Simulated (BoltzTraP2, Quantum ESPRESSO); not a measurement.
# GaAs: deformation potentials from strained cells

Aim: how do the band edges of GaAs move and split under small strains?

Method: DFT PBEsol, scalar-relativistic, plane waves, PseudoDojo norm-conserving pseudopotentials, in Quantum ESPRESSO 7.5.

**What experiment says.**

“Evidence of valence band perturbations in GaAsN/GaAs(001): A combined variable-angle spectroscopic ellipsometry and modulated photoreflectance investigation” (2008, arxiv:0805.2212) reports for GaAs, zincblende, by variable-angle spectroscopic ellipsometry, parametric critical-point fit (semi-insulating GaAs(001) reference substrate with native oxide, 300 K): band gap (direct gap E0 at Gamma from ellipsometry) 1.412 ± 0.01 eV.

## 1. Starting point

It takes space group F-43m (No. 216, cubic). The conventional cell has a = 5.654 Å, b = 5.654 Å, c = 5.654 Å, α = 90.00°, β = 90.00°, γ = 90.00°. Ga has 4 As at 2.45 Å nearest. As has 4 Ga at 2.45 Å nearest. Farther neighbours are not listed.

## 2. Ground state

The self-consistent density of the unstrained cell, on which its band runs build.

Input file scf.in:

```
&control
   calculation = 'scf'
   prefix = 'x'
   outdir = './tmp'
   pseudo_dir = './pseudo'
   tprnfor = .true.
   tstress = .true.
/
&system
   ibrav = 0
   nat = 2
   ntyp = 2
   ecutwfc = 84.0
   occupations = 'fixed'
   nbnd = 16
/
&electrons
   conv_thr = 1.0d-12
   mixing_beta = 0.7
   electron_maxstep = 100
/
ATOMIC_SPECIES
 Ga     69.7230  Ga.upf
 As     74.9216  As.upf
CELL_PARAMETERS angstrom
     0.000000000    2.826850000    2.826850000
     2.826850000    0.000000000    2.826850000
     2.826850000    2.826850000    0.000000000
ATOMIC_POSITIONS crystal
 Ga     0.000000000   0.000000000   0.000000000
 As     0.750000000   0.750000000   0.750000000
K_POINTS automatic
 12 12 12 0 0 0
```

On the command line:

```bash
$ OMP_NUM_THREADS=1 mpirun -n 8 pw.x -nk 8 -in scf.in > scf.out
```

Log:

```text
Program PWSCF v.7.5

     This program is part of the open-source Quantum ESPRESSO suite
     for quantum simulation of materials; please cite
         "P. Giannozzi et al., J. Phys.:Condens. Matter 21 395502 (2009);
         "P. Giannozzi et al., J. Phys.:Condens. Matter 29 465901 (2017);
         "P. Giannozzi et al., J. Chem. Phys. 152 154105 (2020);
     in publications or presentations arising from this work. More details at

     Message from routine setup:
[...]
Total force =     0.000000     Total SCF correction =     0.000000

     Computing stress (Cartesian axis) and pressure

          total   stress  (Ry/bohr**3)                   (kbar)     P=        2.80
   0.00001902  -0.00000000  -0.00000000            2.80       -0.00       -0.00
  -0.00000000   0.00001902   0.00000000           -0.00        2.80        0.00
  -0.00000000   0.00000000   0.00001902           -0.00        0.00        2.80

     Writing all to output data dir ./tmp/x.save/ :
     XML data file, charge density, pseudopotentials, collected wavefunctions

   JOB DONE.
[key lines of the parts left out:]
!    total energy              =    -364.61512470 Ry
convergence has been achieved in  11 iterations
```

Wall time 8.8 s (8 MPI ranks of Intel Xeon 6975P-C (Granite Rapids), shared host); peak memory 0.08 GiB.

This step gave:

| Item | Value |
| --- | --- |
| free energy | -4960.8415 eV |
| energy per atom | -2480.4207 eV |
| volume per atom | 22.59 Å³ |
| pressure | 0.2800 GPa |
| gap on the ground-state mesh | 0.4423 eV |

At this level the gap is 0.44 eV on the k-mesh of the self-consistent run, which can miss the band edges.

## 3. Curvature at the band edges

Central differences along 13 directions give the curvature at each extremum. Two step lengths are used, which the caption names.

Input file bands.in:

```
&control
  verbosity = 'high'
   calculation = 'bands'
   prefix = 'x'
   outdir = './tmp'
   pseudo_dir = './pseudo'
/
&system
  nbnd = 22
   ibrav = 0
   nat = 2
   ntyp = 2
   ecutwfc = 84.0
   occupations = 'fixed'
/
&electrons
  diago_full_acc = .true.
  diago_thr_init = 1.0d-9
   conv_thr = 1.0d-12
   mixing_beta = 0.7
   electron_maxstep = 100
/
ATOMIC_SPECIES
 Ga     69.7230  Ga.upf
 As     74.9216  As.upf
CELL_PARAMETERS angstrom
     0.000000000    2.826850000    2.826850000
     2.826850000    0.000000000    2.826850000
     2.826850000    2.826850000    0.000000000
ATOMIC_POSITIONS crystal
 Ga     0.000000000   0.000000000   0.000000000
 As     0.750000000   0.750000000   0.750000000
K_POINTS crystal
 212
   0.000000000  0.000000000  0.000000000 1
   0.000000000  0.003599257  0.003599257 1
   0.003599257  0.000000000  0.003599257 1
   0.003599257  0.003599257  0.000000000 1
   0.002545059  0.002545059  0.005090118 1
  -0.002545059  0.002545059  0.000000000 1
   0.002545059  0.005090118  0.002545059 1
  -0.002545059  0.000000000  0.002545059 1
      [... 204 more points cut here ...]
```

On the command line:

```bash
$ OMP_NUM_THREADS=1 mpirun -n 8 pw.x -nk 8 -in bands.in > bands.out
```

Log:

```text
[banner, memory and clock lines left out]
Program PWSCF v.7.5

     Atomic positions and unit cell read from directory:
     ./tmp/x.save/

     Message from routine setup:
     using ibrav=0 with symmetry is DISCOURAGED, use correct ibrav instead

     G-vector sticks info

     bravais-lattice index     =            0
     lattice parameter (alat)  =       7.5547  a.u.
     unit-cell volume          =     304.8842 (a.u.)^3
     number of atoms/cell      =            2
     number of atomic types    =            2
     number of electrons       =        28.00
[...]
k = 0.0000 0.0051-0.0000 (  3863 PWs)   bands (ev):

[...]
12.3751  12.3751  16.0778  18.8138  18.8192  20.1229

          k = 0.0000 0.0000 0.0051 (  3863 PWs)   bands (ev):

[...]
12.3751  12.3751  16.0778  18.8138  18.8192  20.1229

     [... levels at further points cut ...]
          k = 0.0110-0.0110-0.0110 (  3879 PWs)   bands (ev):

   -26.5596 -26.5596 -26.5596 -26.5497 -26.5497  -6.1367  -6.1364  -6.1364
    -6.0576  -6.0576  -4.0852   8.5471   8.6600   8.6600   9.2118  12.3769
    12.3805  12.3805  16.0948  18.7851  18.7851  20.1031

     XML data file, pseudopotentials, collected wavefunctions
```

Elapsed: 19 s, on 8 MPI ranks; peak memory 0.08 GiB; 2.5 min of CPU time.

Numbers from this step:

* gap: 0.4423 eV
* least direct gap at the extrema: 0.4423 eV

Principal masses from central differences at 0.008 and 0.03 1/Å; none where several bands meet, where no mass tensor could be fitted or where the gap at the point is too small for a parabola; 0.04 and 0.08 1/Å away from Γ, where the plane-wave count jumps with k. Band extrema:

| band | point | k1 | k2 | k3 | valleys in the zone | degeneracy | E - E_VBM (eV) | direct gap there (eV) | m1 (m_e) | m2 (m_e) | m3 (m_e) | DOS mass of one valley (m_e) | conductivity mass (m_e) | non-parabolicity (1/eV) |
| --- | --- | --- | --- | --- | --- | --- | --- | --- | --- | --- | --- | --- | --- | --- |
| conduction | Γ | 0 | 0 | 0 | 1 | 1 | 0.4423 | 0.4423 | 0.0262 | 0.0262 | 0.0262 | 0.0262 | 0.0262 | 2.2 |
| conduction | L | 0 | 0 | -0.5 | 4 | 1 | 0.9316 | 2.075 | 0.102 | 0.102 | 1.55 | 0.253 | 0.148 | 0.36 |
| conduction | Γ-X 0.86 | 0 | 0.4303 | 0.4303 | 6 | 1 | 1.322 | 3.931 | 0.219 | 0.219 | 1.1 | 0.375 | 0.299 | - |
| valence | Γ | 0 | 0 | 0 | 1 | 3 | 0 | 0.4423 | - | - | - | - | - | - |

The refined gap is 0.442 eV, within a few meV of the value on the ground-state mesh. The valence top is threefold here, which spin–orbit coupling would split.

## 4. Ground state of the strained cell: uniform, +1 %

Uniform scaling of the cell gives the volume potentials and the stiffness against it.

The cell differs from the one that the last finished run ended in (a 3.998 → 4.038 Å, b 3.998 → 4.038 Å, c 3.998 → 4.038 Å).

Edit scf.in of step 2 so:

```diff
@@ -17,3 +17,3 @@
 &electrons
-   conv_thr = 1.0d-12
+   conv_thr = 1.0d-10
    mixing_beta = 0.7
@@ -25,5 +25,5 @@
 CELL_PARAMETERS angstrom
-     0.000000000    2.826850000    2.826850000
-     2.826850000    0.000000000    2.826850000
-     2.826850000    2.826850000    0.000000000
+     0.000000000    2.855118500    2.855118500
+     2.855118500    0.000000000    2.855118500
+     2.855118500    2.855118500    0.000000000
 ATOMIC_POSITIONS crystal
@@ -32,2 +32,2 @@
 K_POINTS automatic
- 12 12 12 0 0 0
+ 8 8 8 0 0 0
```

On the command line:

```bash
$ OMP_NUM_THREADS=1 mpirun -n 8 pw.x -nk 8 -in scf.in > scf.out
```

Log:

```text
[banner, memory and clock lines left out]
Program PWSCF v.7.5

     Message from routine setup:
     using ibrav=0 with symmetry is DISCOURAGED, use correct ibrav instead

     G-vector sticks info

     bravais-lattice index     =            0
     lattice parameter (alat)  =       7.6302  a.u.
     unit-cell volume          =     314.1225 (a.u.)^3
     number of atoms/cell      =            2
     number of atomic types    =            2
     number of electrons       =        28.00
[...]
atom    2 type  2   force =    -0.00000000   -0.00000000    0.00000000

     Total force =     0.000000     Total SCF correction =     0.000000

     Computing stress (Cartesian axis) and pressure

          total   stress  (Ry/bohr**3)                   (kbar)     P=      -17.14
  -0.00011651   0.00000000   0.00000000          -17.14        0.00        0.00
   0.00000000  -0.00011651   0.00000000            0.00      -17.14        0.00
   0.00000000  -0.00000000  -0.00011651            0.00       -0.00      -17.14

     XML data file, charge density, pseudopotentials, collected wavefunctions
[key lines of the parts left out:]
!    total energy              =    -364.61428370 Ry
convergence has been achieved in   9 iterations
```

Elapsed: 4.9 s, on 8 MPI ranks; peak memory 0.25 GiB.

The run ends at a pressure of -1.71 GPa.

## 5. Strained cell: uniform, +1 %

The levels at the band extrema in this cell.

Input file bands.in:

```
&control
  verbosity = 'high'
   calculation = 'bands'
   prefix = 'x'
   outdir = './tmp'
   pseudo_dir = './pseudo'
/
&system
  nbnd = 22
   ibrav = 0
   nat = 2
   ntyp = 2
   ecutwfc = 84.0
   occupations = 'fixed'
/
&electrons
  diago_full_acc = .true.
  diago_thr_init = 1.0d-9
   conv_thr = 1.0d-10
   mixing_beta = 0.7
   electron_maxstep = 100
/
ATOMIC_SPECIES
 Ga     69.7230  Ga.upf
 As     74.9216  As.upf
CELL_PARAMETERS angstrom
     0.000000000    2.855118500    2.855118500
     2.855118500    0.000000000    2.855118500
     2.855118500    2.855118500    0.000000000
ATOMIC_POSITIONS crystal
 Ga     0.000000000   0.000000000   0.000000000
 As     0.750000000   0.750000000   0.750000000
K_POINTS crystal
 6
   0.000000000  0.000000000  0.000000000 1
   0.000000000  0.500000000  0.000000000 1
   0.500000000  0.000000000  0.000000000 1
   0.000000000  0.000000000  0.500000000 1
   0.500000000  0.500000000  0.500000000 1
   0.000000000  0.000000000  0.000000000 1
```

On the command line:

```bash
$ OMP_NUM_THREADS=1 mpirun -n 8 pw.x -nk 8 -in bands.in > bands.out
```

Log:

```text
[banner, memory and clock lines left out]
Program PWSCF v.7.5

     Atomic positions and unit cell read from directory:
     ./tmp/x.save/

     Message from routine setup:
     using ibrav=0 with symmetry is DISCOURAGED, use correct ibrav instead

     Message from routine divide_et_impera:
     suboptimal parallelization: some nodes have no k-points

     G-vector sticks info

     bravais-lattice index     =            0
     lattice parameter (alat)  =       7.6302  a.u.
     unit-cell volume          =     314.1225 (a.u.)^3
     number of atoms/cell      =            2
[...]
k =-0.3536 0.3536 0.3536 (  4092 PWs)   bands (ev):

[...]
12.8381  15.8162  18.2983  19.9654  19.9654  20.3853

          k = 0.3536 0.3536-0.3536 (  4092 PWs)   bands (ev):

[...]
12.8381  15.8162  18.2983  19.9654  19.9654  20.3853

     [... levels at further points cut ...]
          k = 0.0000 0.0000 0.0000 (  4015 PWs)   bands (ev):

   -26.9353 -26.9353 -26.9353 -26.9266 -26.9266  -6.5036  -6.5036  -6.5036
    -6.4322  -6.4322  -4.2920   8.2500   8.2500   8.2500   8.4719  11.9485
    11.9485  11.9485  15.5661  18.3255  18.3255  19.6322

     XML data file, pseudopotentials, collected wavefunctions
```

Run time: 1.6 s. Hardware: 8 MPI ranks; peak memory 0.25 GiB; 10 s of CPU time.

From the highest filled level of the list; bands 1 to 14 are filled. Levels at the listed points:

| k1 | k2 | k3 | band 12 (eV) | band 13 (eV) | band 14 (eV) | band 15 (eV) | band 16 (eV) | band 17 (eV) |
| --- | --- | --- | --- | --- | --- | --- | --- | --- |
| 0 | 0 | 0 | 0 | 0 | 0 | 0.2219 | 3.699 | 3.699 |
| 0 | 0.5 | 0 | -6.511 | -1.1 | -1.1 | 0.8488 | 4.588 | 4.588 |
| 0.5 | 0 | 0 | -6.511 | -1.1 | -1.1 | 0.8488 | 4.588 | 4.588 |
| 0 | 0 | 0.5 | -6.511 | -1.1 | -1.1 | 0.8488 | 4.588 | 4.588 |
| 0.5 | 0.5 | 0.5 | -6.511 | -1.1 | -1.1 | 0.8488 | 4.588 | 4.588 |
| 0 | 0 | 0 | 0 | 0 | 0 | 0.2219 | 3.699 | 3.699 |

## 6. Ground state of the strained cell: uniform, -1 %

The opposite sign, so that central differences cancel the even orders.

The cell differs from the one that the last finished run ended in (a 4.038 → 3.958 Å, b 4.038 → 3.958 Å, c 4.038 → 3.958 Å).

Edit scf.in of step 4 so:

```diff
@@ -25,5 +25,5 @@
 CELL_PARAMETERS angstrom
-     0.000000000    2.855118500    2.855118500
-     2.855118500    0.000000000    2.855118500
-     2.855118500    2.855118500    0.000000000
+     0.000000000    2.798581500    2.798581500
+     2.798581500    0.000000000    2.798581500
+     2.798581500    2.798581500    0.000000000
 ATOMIC_POSITIONS crystal
```

On the command line:

```bash
$ OMP_NUM_THREADS=1 mpirun -n 8 pw.x -nk 8 -in scf.in > scf.out
```

Log:

```text
[banner, memory and clock lines left out]
Program PWSCF v.7.5

     Message from routine setup:
     using ibrav=0 with symmetry is DISCOURAGED, use correct ibrav instead

     G-vector sticks info

     bravais-lattice index     =            0
     lattice parameter (alat)  =       7.4791  a.u.
     unit-cell volume          =     295.8288 (a.u.)^3
     number of atoms/cell      =            2
     number of atomic types    =            2
     number of electrons       =        28.00
[...]
atom    2 type  2   force =     0.00000000   -0.00000000    0.00000000

     Total force =     0.000000     Total SCF correction =     0.000000

     Computing stress (Cartesian axis) and pressure

          total   stress  (Ry/bohr**3)                   (kbar)     P=       25.37
   0.00017244  -0.00000000   0.00000000           25.37       -0.00        0.00
   0.00000000   0.00017244  -0.00000000            0.00       25.37       -0.00
  -0.00000000  -0.00000000   0.00017244           -0.00       -0.00       25.37

     XML data file, charge density, pseudopotentials, collected wavefunctions
[key lines of the parts left out:]
!    total energy              =    -364.61390961 Ry
convergence has been achieved in   8 iterations
```

The job ended after 4.1 s (8 MPI ranks; peak memory 0.25 GiB).

The run ends at a pressure of 2.54 GPa.

## 7. Strained cell: uniform, -1 %

Edit bands.in of step 5 so:

```diff
@@ -26,5 +26,5 @@
 CELL_PARAMETERS angstrom
-     0.000000000    2.855118500    2.855118500
-     2.855118500    0.000000000    2.855118500
-     2.855118500    2.855118500    0.000000000
+     0.000000000    2.798581500    2.798581500
+     2.798581500    0.000000000    2.798581500
+     2.798581500    2.798581500    0.000000000
 ATOMIC_POSITIONS crystal
```

On the command line:

```bash
$ OMP_NUM_THREADS=1 mpirun -n 8 pw.x -nk 8 -in bands.in > bands.out
```

Log:

```text
[banner, memory and clock lines left out]
Program PWSCF v.7.5

     Atomic positions and unit cell read from directory:
     ./tmp/x.save/

     Message from routine setup:
     using ibrav=0 with symmetry is DISCOURAGED, use correct ibrav instead

     Message from routine divide_et_impera:
     suboptimal parallelization: some nodes have no k-points

     G-vector sticks info

     bravais-lattice index     =            0
     lattice parameter (alat)  =       7.4791  a.u.
     unit-cell volume          =     295.8288 (a.u.)^3
     number of atoms/cell      =            2
[...]
k =-0.3536 0.3536 0.3536 (  3828 PWs)   bands (ev):

[...]
13.7107  16.7265  19.6045  21.1259  21.1259  21.8397

          k = 0.3536 0.3536-0.3536 (  3828 PWs)   bands (ev):

[...]
13.7107  16.7265  19.6045  21.1259  21.1259  21.8397

     [... levels at further points cut ...]
          k = 0.0000 0.0000 0.0000 (  3839 PWs)   bands (ev):

   -26.1610 -26.1610 -26.1610 -26.1497 -26.1497  -5.7611  -5.7611  -5.7611
    -5.6744  -5.6744  -3.8725   9.1015   9.1015   9.1015   9.7692  12.8168
    12.8168  12.8168  16.6093  19.3330  19.3330  20.6311

     XML data file, pseudopotentials, collected wavefunctions
```

It took 1.6 s on 8 MPI ranks; peak memory 0.25 GiB.

From the highest filled level of the list; bands 1 to 14 are filled. Levels at the listed points:

| k1 | k2 | k3 | band 12 (eV) | band 13 (eV) | band 14 (eV) | band 15 (eV) | band 16 (eV) | band 17 (eV) |
| --- | --- | --- | --- | --- | --- | --- | --- | --- |
| 0 | 0 | 0 | 0 | 0 | 0 | 0.6678 | 3.715 | 3.715 |
| 0 | 0.5 | 0 | -6.839 | -1.191 | -1.191 | 1.015 | 4.609 | 4.609 |
| 0.5 | 0 | 0 | -6.839 | -1.191 | -1.191 | 1.015 | 4.609 | 4.609 |
| 0 | 0 | 0.5 | -6.839 | -1.191 | -1.191 | 1.015 | 4.609 | 4.609 |
| 0.5 | 0.5 | 0.5 | -6.839 | -1.191 | -1.191 | 1.015 | 4.609 | 4.609 |
| 0 | 0 | 0 | 0 | 0 | 0 | 0.6678 | 3.715 | 3.715 |

## 8. Ground state of the strained cell: along z, +1 %

A stretch along z lowers the symmetry: it can split degenerate edges and shift valleys on the z axis against those on x and y.

The cell differs from the one that the last finished run ended in (a 3.958 → 4.018 Å, b 3.958 → 4.018 Å, c 3.958 → 3.998 Å, γ 60.0 → 59.7°).

Edit scf.in of step 6 so:

```diff
@@ -25,5 +25,5 @@
 CELL_PARAMETERS angstrom
-     0.000000000    2.798581500    2.798581500
-     2.798581500    0.000000000    2.798581500
-     2.798581500    2.798581500    0.000000000
+     0.000000000    2.826850000    2.855118500
+     2.826850000    0.000000000    2.855118500
+     2.826850000    2.826850000    0.000000000
 ATOMIC_POSITIONS crystal
```

On the command line:

```bash
$ OMP_NUM_THREADS=1 mpirun -n 8 pw.x -nk 8 -in scf.in > scf.out
```

Log:

```text
[banner, memory and clock lines left out]
Program PWSCF v.7.5

     Message from routine setup:
     using ibrav=0 with symmetry is DISCOURAGED, use correct ibrav instead

     G-vector sticks info

     bravais-lattice index     =            0
     lattice parameter (alat)  =       7.5926  a.u.
     unit-cell volume          =     307.9330 (a.u.)^3
     number of atoms/cell      =            2
     number of atomic types    =            2
     number of electrons       =        28.00
[...]
atom    2 type  2   force =     0.00000000   -0.00000000   -0.00000000

     Total force =     0.000000     Total SCF correction =     0.000000

     Computing stress (Cartesian axis) and pressure

          total   stress  (Ry/bohr**3)                   (kbar)     P=       -4.35
  -0.00001564  -0.00000000   0.00000000           -2.30       -0.00        0.00
  -0.00000000  -0.00001564  -0.00000000           -0.00       -2.30       -0.00
  -0.00000000   0.00000000  -0.00005734           -0.00        0.00       -8.44

     XML data file, charge density, pseudopotentials, collected wavefunctions
[key lines of the parts left out:]
!    total energy              =    -364.61469472 Ry
convergence has been achieved in   9 iterations
```

Elapsed: 7.8 s, on 8 MPI ranks; peak memory 0.25 GiB.

The run ends at a pressure of -0.43 GPa.

## 9. Strained cell: along z, +1 %

Edit bands.in of step 7 so:

```diff
@@ -26,5 +26,5 @@
 CELL_PARAMETERS angstrom
-     0.000000000    2.798581500    2.798581500
-     2.798581500    0.000000000    2.798581500
-     2.798581500    2.798581500    0.000000000
+     0.000000000    2.826850000    2.855118500
+     2.826850000    0.000000000    2.855118500
+     2.826850000    2.826850000    0.000000000
 ATOMIC_POSITIONS crystal
```

On the command line:

```bash
$ OMP_NUM_THREADS=1 mpirun -n 8 pw.x -nk 8 -in bands.in > bands.out
```

Log:

```text
[banner, memory and clock lines left out]
Program PWSCF v.7.5

     Atomic positions and unit cell read from directory:
     ./tmp/x.save/

     Message from routine setup:
     using ibrav=0 with symmetry is DISCOURAGED, use correct ibrav instead

     Message from routine divide_et_impera:
     suboptimal parallelization: some nodes have no k-points

     G-vector sticks info

     bravais-lattice index     =            0
     lattice parameter (alat)  =       7.5926  a.u.
     unit-cell volume          =     307.9330 (a.u.)^3
     number of atoms/cell      =            2
[...]
k =-0.3553 0.3553 0.3518 (  4024 PWs)   bands (ev):

[...]
13.1572  16.1157  18.7209  20.2991  20.3844  20.8588

          k = 0.3553 0.3553-0.3518 (  4024 PWs)   bands (ev):

[...]
13.1572  16.1157  18.7209  20.2991  20.3844  20.8588

     [... levels at further points cut ...]
          k = 0.0000 0.0000 0.0000 (  3983 PWs)   bands (ev):

   -26.6829 -26.6829 -26.6813 -26.6740 -26.6719  -6.2617  -6.2602  -6.2602
    -6.1846  -6.1846  -4.1548   8.4878   8.5455   8.5455   8.8932  12.2231
    12.2231  12.2494  15.9056  18.5528  18.7514  19.7986

     XML data file, pseudopotentials, collected wavefunctions
```

Wall time 1.9 s (8 MPI ranks); peak memory 0.25 GiB.

From the highest filled level of the list; bands 1 to 14 are filled. Levels at the listed points:

| k1 | k2 | k3 | band 12 (eV) | band 13 (eV) | band 14 (eV) | band 15 (eV) | band 16 (eV) | band 17 (eV) |
| --- | --- | --- | --- | --- | --- | --- | --- | --- |
| 0 | 0 | 0 | -0.0578 | 0 | 0 | 0.3477 | 3.678 | 3.678 |
| 0 | 0.5 | 0 | -6.636 | -1.189 | -1.108 | 0.882 | 4.545 | 4.612 |
| 0.5 | 0 | 0 | -6.636 | -1.189 | -1.108 | 0.882 | 4.545 | 4.612 |
| 0 | 0 | 0.5 | -6.636 | -1.189 | -1.108 | 0.882 | 4.545 | 4.612 |
| 0.5 | 0.5 | 0.5 | -6.636 | -1.189 | -1.108 | 0.882 | 4.545 | 4.612 |
| 0 | 0 | 0 | -0.0578 | 0 | 0 | 0.3477 | 3.678 | 3.678 |

(Continued in part 2 of 2.)

[Launcher and loader lines and one remark on files are left out of these logs.]

[Logs are printed without paths, hosts, clocks, repeated set-up lines and the standing remarks that a program may print on its own settings, such as how far it seeks lower states.]

[Hosts, paths, dates, database ids (printed as entryN), source tags and the programs' standing remarks are cut or masked in the printed files.]
